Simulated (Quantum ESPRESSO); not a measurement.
Entries from a set of simulations; values are calculated unless marked as measured.

```
! title: Na3BrO (Pm-3m): modes at Γ and the response to a field
! method: DFT LDA, scalar-relativistic, plane waves, PseudoDojo norm-conserving pseudopotentials
! program: Quantum ESPRESSO 7.5
! settings of one run: cutoff 97 Ry, 6×6×6 k-mesh, fixed occupations, response threshold 1.00e-18, field response on, q point (0, 0, 0)
! notes: These are harmonic frequencies at zero temperature: anharmonic shifts and linewidths and thermal expansion are left out. The structure comes from a database and need not be the phase that is stable at ambient conditions.
! space group after relaxation: Pm-3m
! volume per atom: 17.6 Å³
! gap on the k-mesh: 2.06 eV
! highest optical zone-centre mode (no LO-TO term): 405.1 cm⁻¹
! lowest optical zone-centre mode: 94.2 cm⁻¹
! highest mode moved by the LO-TO term: 457.3 cm⁻¹
! mean high-frequency dielectric constant: 3.30
! largest Born charge in size (third of the trace): 1.91 e
! mean static dielectric constant: 9.08
! imaginary optical modes at the zone centre (no q mesh in this session): none
CELL_PARAMETERS angstrom
4.44534 0.00000 0.00000
0.00000 4.44534 0.00000
0.00000 0.00000 4.44534
ATOMIC_POSITIONS crystal
Na 0.00000 0.50000 0.50000
Na 0.50000 0.00000 0.50000
Na 0.50000 0.50000 0.00000
Br 0.00000 0.00000 0.00000
O 0.50000 0.50000 0.50000
```

Wall times in the study that this comes from, which may hold more runs than are used here (LDA, Na3BrO, 5 atoms), on shared hosts:

| program | run | k-mesh | cutoff | hardware | runs | wall time |
| --- | --- | --- | --- | --- | --- | --- |
| Quantum ESPRESSO's pw.x | SCF | 4×4×4 | 97 Ry | 4 MPI ranks of Arm Neoverse V1 | 1 | 13 s |
| Quantum ESPRESSO's pw.x | cell relaxation | 6×6×6 | 116 Ry | 4 MPI ranks of Arm Neoverse V1 | 1 | 2.6 min |
| Quantum ESPRESSO's pw.x | SCF | 6×6×6 | 97 Ry | 4 MPI ranks of Arm Neoverse V1 | 1 | 28 s |
| Quantum ESPRESSO's ph.x | phonons by linear response | 6×6×6 | 97 Ry | 4 MPI ranks of Arm Neoverse V1 | 1 | 18 min |
| Quantum ESPRESSO's dynmat.x | zone-centre modes, IR and Raman | 6×6×6 | 97 Ry | 1 thread of Arm Neoverse V1 | 3 | 0.45 to 0.46 s each |
| Quantum ESPRESSO's dynmat.x | zone-centre modes, IR and Raman (altered settings) | 6×6×6 | 97 Ry | 1 thread of Arm Neoverse V1 | 1 | 0.46 s |

Each time is that of one step. Some steps read the files of earlier runs, which need not all be listed here.

[Host names and launcher messages were left out of these logs when they were recorded.]

[Logs are printed without paths, hosts, clocks, repeated set-up lines and the standing remarks that a program may print on its own settings, such as how far it seeks lower states.]

[Hosts, paths, dates, database ids (printed as entryN), source tags and the programs' standing remarks are cut or masked in the printed files.]
